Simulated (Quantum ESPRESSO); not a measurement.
Entries from a set of simulations; values are calculated unless marked as measured.

```cif
data_cds
_symmetry_space_group_name_H-M 'P 1'
_symmetry_Int_Tables_number 1
_cell_length_a 4.1500
_cell_length_b 6.7370
_cell_length_c 21.3860
_cell_angle_alpha 90.000
_cell_angle_beta 90.000
_cell_angle_gamma 90.000
_cell_volume 597.92
loop_
_atom_site_label
_atom_site_type_symbol
_atom_site_fract_x
_atom_site_fract_y
_atom_site_fract_z
_atom_site_occupancy
Cd1 Cd 0.00000 0.45719 0.66916 1
S2 S 0.00000 0.11643 0.70256 1
Cd3 Cd 0.50000 0.02122 0.64424 1
S4 S 0.50000 0.63505 0.63935 1
Cd5 Cd 0.50000 0.50000 0.52801 1
S6 S 0.50000 0.12500 0.52801 1
Cd7 Cd 0.00000 0.00000 0.47199 1
S8 S 0.00000 0.62500 0.47199 1
Cd9 Cd 0.00000 0.52122 0.35576 1
S10 S 0.00000 0.13505 0.36065 1
Cd11 Cd 0.50000 0.95719 0.33084 1
S12 S 0.50000 0.61643 0.29744 1
_calc_subject 'Angle-resolved view of the (100) face of wurtzite CdS (12-atom slab)'
_calc_method 'DFT, PBEsol, plane waves, ultrasoft GBRV pseudopotentials, scalar-relativistic'
_calc_program 'Quantum ESPRESSO 7.5'
_calc_settings_of_one_run 'cutoff 544.2 eV, 6×4×1 k-mesh, fd occupations, smearing width 0.02 eV, gbrv-pbesol-1.5, 72 bands, photon energies (21.2, 60, 1486.7, 5950, 9251.7) eV, gaussian fwhm 0.15 eV, lorentzian fwhm at zero 0.05 eV, lorentzian slope 0.03 eV per eV, sample temperature 77 K, light linear, emission gaussian fwhm 0.3 eV, DOS method Gaussian'
_calc_notes 'Spin–orbit coupling is left out, which matters for the heavy atoms here. The affinity uses the Kohn–Sham gap, which is too small, so the true affinity is lower and the true ionisation potential usually higher.'
_calc_ionisation_potential '5.88 eV'
_calc_electron_affinity_kohn_sham '4.49 eV'
_calc_cd_4d_centre_of_the_filled_part_above_minus_10_ev_from_the_plotted_curve_layer_3 '-7.25 eV'
_calc_cd_4d_centre_of_the_filled_part_above_minus_10_ev_from_the_plotted_curve_middle '-7.25 eV'
_calc_cd_4d_centre_of_the_filled_part_above_minus_10_ev_from_the_plotted_curve_layer_1 '-7.48 eV'
```

Measured cost of this study's runs, whether or not they are used above (PBEsol, CdS, 12 atoms, cutoff 544.2 eV), on shared hosts:

| program | run | k-mesh | hardware | wall time |
| --- | --- | --- | --- | --- |
| Quantum ESPRESSO's pw.x | SCF | 6×4×1 | 4 MPI ranks of Arm Neoverse V1 | 3.4 min |
| Quantum ESPRESSO's pp.x and average.x | post-processing | 6×4×1 | 1 thread of Arm Neoverse V1 | 3.3 s |
| Quantum ESPRESSO's projwfc.x | projections | 6×4×1 | 4 MPI ranks of Arm Neoverse V1 | 2.8 s |
| Quantum ESPRESSO's pw.x | bands at fixed density | – | 4 MPI ranks of Arm Neoverse V1 | 11 min |

Each time is that of one step. Some steps read the files of earlier runs, which need not all be listed here.

[Logs are printed without paths, hosts, clocks, repeated set-up lines and the standing remarks that a program may print on its own settings, such as how far it seeks lower states.]

[Hosts, paths, dates, database ids (printed as entryN), source tags and the programs' standing remarks are cut or masked in the printed files.]

[Maps of the electrostatic potential energy from the unnamed code leave out the sawtooth potential of an applied field or a dipole correction, so their vacuum need not be flat; work functions include it.]
